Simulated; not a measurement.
# Screening in B2O3 (P3_121)

Aim: the electronic dielectric constant of B2O3 (P3_121) by perturbation theory, a sum over states and the RPA step of G0W0.

Method: linear response on LDA, plane waves, PAW.

Report form: the programs' logs are mostly left out.

## (1) The structure

Symmetry: P3_121, No. 152, trigonal system. Conventional cell: a = 4.336 Å, b = 4.336 Å, c = 8.340 Å, α = 90.00°, β = 90.00°, γ = 120.00°. Nearest to B lie 3 O at 1.36 to 1.38 Å. Nearest to O lie 2 B at 1.37 to 1.38 Å. O has 2 B at 1.36 Å nearest. Farther neighbours and most contacts between anions are not listed.

As a file:

```cif
data_structure
_symmetry_space_group_name_H-M 'P 1'
_symmetry_Int_Tables_number 1
_cell_length_a 4.3358
_cell_length_b 4.3358
_cell_length_c 8.3397
_cell_angle_alpha 90.000
_cell_angle_beta 90.000
_cell_angle_gamma 120.000
_cell_volume 135.77
loop_
_atom_site_label
_atom_site_type_symbol
_atom_site_fract_x
_atom_site_fract_y
_atom_site_fract_z
_atom_site_occupancy
B1 B 0.39540 0.22990 0.22440 1
B2 B 0.77010 0.16550 0.55773 1
B3 B 0.83450 0.60460 0.89107 1
B4 B 0.22990 0.39540 0.77560 1
B5 B 0.16550 0.77010 0.44227 1
B6 B 0.60460 0.83450 0.10893 1
O7 O 0.60090 0.14770 0.12820 1
O8 O 0.85230 0.45320 0.46153 1
O9 O 0.54680 0.39910 0.79487 1
O10 O 0.14770 0.60090 0.87180 1
O11 O 0.45320 0.85230 0.53847 1
O12 O 0.39910 0.54680 0.20513 1
O13 O 0.16070 0.00000 0.33333 1
O14 O 0.00000 0.16070 0.66667 1
O15 O 0.83930 0.83930 0.00000 1
```

The cell and positions come from the Crystallography Open Database and are kept as given unless a step says otherwise.

## (2) Response to a homogeneous field

The response to a uniform field gives ε∞, a yardstick for the screening that GW builds on its mesh.

This step: dielectric response by perturbation theory, LDA, plane waves, PAW; PAW set soft_1.

The input, input.yaml:

```yaml
crystal:
  lattice:
    - [4.3358, 0.0, 0.0]
    - [-2.1679, 3.7549129457, 0.0]
    - [0.0, 0.0, 8.3397]
  atoms:
    - { symbol: B, position: [0.3954, 0.2299, 0.2244] }
    - { symbol: B, position: [0.7701, 0.1655, 0.5577333333] }
    - { symbol: B, position: [0.8345, 0.6046, 0.8910666667] }
    - { symbol: B, position: [0.2299, 0.3954, 0.7756] }
    - { symbol: B, position: [0.1655, 0.7701, 0.4422666667] }
    - { symbol: B, position: [0.6046, 0.8345, 0.1089333333] }
    - { symbol: O, position: [0.6009, 0.1477, 0.1282] }
    - { symbol: O, position: [0.8523, 0.4532, 0.4615333333] }
    - { symbol: O, position: [0.5468, 0.3991, 0.7948666667] }
    - { symbol: O, position: [0.1477, 0.6009, 0.8718] }
    - { symbol: O, position: [0.4532, 0.8523, 0.5384666667] }
    - { symbol: O, position: [0.3991, 0.5468, 0.2051333333] }
    - { symbol: O, position: [0.1607, 0.0, 0.3333333333] }
    - { symbol: O, position: [0.0, 0.1607, 0.6666666667] }
    - { symbol: O, position: [0.8393, 0.8393, 0.0] }
kpoints:
  mp_grid: { grid: [6, 6, 4] }
hamiltonian:
  xc: lda
  pseudopotentials: { kind: paw, paw: { folder: soft_1 }, xc_functional: pbe }
scf:
  occupations: { method: fixed }
dielectric: {}
```

Command:

```console
> dft run input.yaml --threads 3 --pin off --max-ram 92160MiB --backend cuda --events-out ev --progress --plain --runs-dir out --devices 1 --max-vram 13GiB
```

Run time: 36 s. Hardware: 1 × NVIDIA H100 80GB HBM3 (shared by 6 runs) with 3 threads of AMD EPYC 7R13 (Zen 3), shared host; peak memory 2.3 GiB; 64 s of CPU time.

One over ε∞ averages 0.35, above the quarter of exact exchange in PBE0, which should therefore fall short.

High-frequency dielectric tensor:

```
2.92 0.00 0.00
0.00 2.92 0.00
0.00 0.00 2.85
```

Born effective charge (e), principal values of the symmetric part by kind of site:

```tsv
atom	atoms with these values	low	middle	high	mean
B1	6	1.46	2.75	3.25	2.49
O7	6	-2.92	-1.30	-0.76	-1.66
O13	3	-2.79	-1.20	-0.97	-1.65
```

In full for B1:

```
 2.23 -0.39 -0.41
-0.67  2.92 -0.14
-0.56 -0.72  2.31
```

## (3) Independent-particle spectrum

The independent-particle spectrum shows where the oscillator strength lies, before excitons and local fields.

This step: independent-particle optics on LDA, plane waves, PAW; PAW set soft_1.

Edit input.yaml of step 2 so:

```diff
@@ -28,2 +28,4 @@
   occupations: { method: fixed }
-dielectric: {}
+  n_extra_bands: 93
+output:
+  optics: { e_range: [0, 25], de: 0.1, sigma: 0.2 }
```

Elapsed: 45 s, on 1 × NVIDIA H100 80GB HBM3 (shared by 6 runs) with 3 threads; peak memory 2 GiB.

This step gave:

```yaml
eps_infinity_without_local_fields_xx_yy_zz: 3.109, 3.109, 2.992
electrons_in_the_f_sum_xx_yy_zz: 51.07, 51.07, 50.24
bands_in_the_explicit_sum_the_static_value_is_completed_to_all_bands: 129
```

The sum gives ε∞ = 3.11 and 2.99 without local fields.

The ε₂ has structure finer than the step of the table below, so its rows give means over 1 eV, whole bins alone (the curve runs from 0 to 25 eV). Peaks (eV: height): xx=yy 7.0: 4.21, 16.3: 3.37; zz 6.8: 3.27, 10.4: 2.99, 16.4: 3.29.

Independent particles, no local fields, Gaussian width 0.2 eV. ε₂ against photon energy; means over each step:

```tsv
photon energy (eV)	xx=yy	zz
5	0	0
6	0.0538	0.141
7	3.31	2.57
8	2.90	2.33
9	2.26	2.21
10	2.40	2.79
11	2.01	2.01
12	1.61	1.92
13	1.85	1.63
14	1.99	1.70
15	2.09	2.48
16	2.99	3.07
17	3.05	2.54
18	2.29	2.15
19	1.88	1.74
20	1.79	1.65
21	1.77	1.18
22	1.41	1.01
23	1.08	0.858
24	1.00	1.01
```

The loss function has structure finer than the step of the table below, so its rows give means over 1 eV, whole bins alone (the curve runs from 0 to 25 eV). Peaks (eV: height): zz 10.8: 0.345, 22.2: 1.09.

Independent particles, no local fields, Gaussian width 0.2 eV. The loss function by photon energy; means over each step:

```tsv
photon energy (eV)	xx=yy	zz
5	0	0
6	0.00134	0.00380
7	0.0966	0.109
8	0.197	0.151
9	0.196	0.173
10	0.236	0.201
11	0.274	0.299
12	0.260	0.274
13	0.237	0.283
14	0.238	0.230
15	0.239	0.203
16	0.225	0.266
17	0.314	0.384
18	0.438	0.458
19	0.518	0.564
20	0.541	0.599
21	0.556	0.844
22	0.709	0.959
23	0.926	0.966
24	1.000	0.830
```

## (4) RPA screening from the G0W0 run

G0W0 replaces the xc potential by the self-energy, built once from these orbitals. Only a window of levels is corrected, while the sums run over the empty bands that the input names. This step takes PAW set soft_1 files.

This step: G0W0 on LDA, plane waves, PAW; PAW set soft_1.

Edit input.yaml of step 3 so:

```diff
@@ -22,3 +22,3 @@
 kpoints:
-  mp_grid: { grid: [6, 6, 4] }
+  mp_grid: { grid: [6, 6, 2] }
 hamiltonian:
@@ -28,4 +28,7 @@
   occupations: { method: fixed }
-  n_extra_bands: 93
-output:
-  optics: { e_range: [0, 25], de: 0.1, sigma: 0.2 }
+gw:
+  n_empty_bands: 744
+  ecut_chi: 180.0
+  qp_bands: [v4, c4]
+  qp_kpoints: band_edges
+  screening: { model: contour_deformation }
```

It took 87 s on 1 × NVIDIA H100 80GB HBM3 (shared by 6 runs) with 3 threads; peak memory 3 GiB; 2.4 min of CPU time.

Numbers from this step:

```
bands summed                                 : 780
RPA ε∞ on this mesh (eigenvalues)            : 2.760, 2.820, 2.820
plane waves in the screening matrix          : 739
G0W0 gap on the mesh                         : 9.432 eV
k of the valence top                         : 0.1667, 0.3333, -0.5
k of the conduction bottom                   : 0, 0, -0.5
starting gap on the mesh                     : 6.330 eV
least direct G0W0 gap on the computed points : 9.694 eV
```

The gap on the mesh goes from 6.33 eV to 9.43 eV, a correction of +3.10 eV. Between the two edge states, bare exchange in place of the xc potential would open the gap by 11.79 eV, and correlation takes back 8.68 eV.

Mean over the mesh in bins of 0.25 1/Å. Static inverse dielectric function, diagonal against length of q+G:

```tsv
length of q+G (Å⁻¹)	static inverse dielectric function, diagonal
0.28	0.365
0.53	0.394
0.78	0.430
1.01	0.471
1.26	0.520
1.51	0.569
1.76	0.616
2.01	0.662
2.25	0.703
2.49	0.740
2.75	0.774
3.00	0.804
3.25	0.830
3.50	0.852
3.76	0.871
4.00	0.886
4.25	0.900
4.51	0.912
4.75	0.923
5.00	0.933
5.25	0.942
5.50	0.950
5.76	0.957
6.00	0.964
6.25	0.969
6.51	0.975
6.76	0.979
```

## (5) The values together

Times are wall times on 1 × NVIDIA H100 80GB HBM3 (shared by 6 runs) with 3 threads of AMD EPYC 7R13 (Zen 3), shared host, good to a factor of about two.

```tsv
method	mesh	ε∞, low	middle	high	mean	time
perturbation theory (local fields and xc kernel)	6×6×4	2.85	2.92	2.92	2.89	36 s
sum over states (no local fields)	6×6×4	2.99	3.11	3.11	3.07	45 s
RPA with local fields, on the GW mesh	6×6×2	2.76	2.82	2.82	2.80	87 s
```

## (6) Summary of results

```json
{
  "perturbation theory (local fields and xc kernel)": "2.85, 2.92, 2.92",
  "sum over states (no local fields)": "2.99, 3.11, 3.11",
  "RPA with local fields, on the GW mesh": "2.76, 2.82, 2.82"
}
```

Mean Born effective charge: B1 2.49, O7 -1.66, O13 -1.65 e. Distinct peaks of the ε₂ (xx=yy) stand at 7.0 and 16.3 eV; the one at 7 eV is strongest. The loss function (xx=yy) has a distinct peak at 11.6 eV. The sum without local fields gives 3.07 in the mean against 2.89 by perturbation theory; local fields lower ε∞ and the xc kernel gives part of it back, though the sum also carries the error of its own mesh. The RPA values on the 6×6×2 mesh average 0.97 times those of perturbation theory (means 2.80 and 2.89). Without the xc kernel RPA should lie a little lower, as the mean does. LDA usually puts the gap too low, which tends to raise ε∞. Ions are clamped, so the lattice part of the static constant is not in these numbers.

[Paths, hosts, dates, memory and timing lines, banners, echoed tables and standing remarks are left out of the program output.]

[Logs are printed without paths, hosts, clocks, repeated set-up lines and the standing remarks that a program may print on its own settings, such as how far it seeks lower states.]

[Runs of the session that timed out or met a known fault of the program may be left out.]

[Cells called generated may have been cut or substituted from an entry of the Crystallography Open Database or the Materials Project.]

[Hosts, paths, dates, database ids (printed as entryN), source tags and the programs' standing remarks are cut or masked in the printed files.]
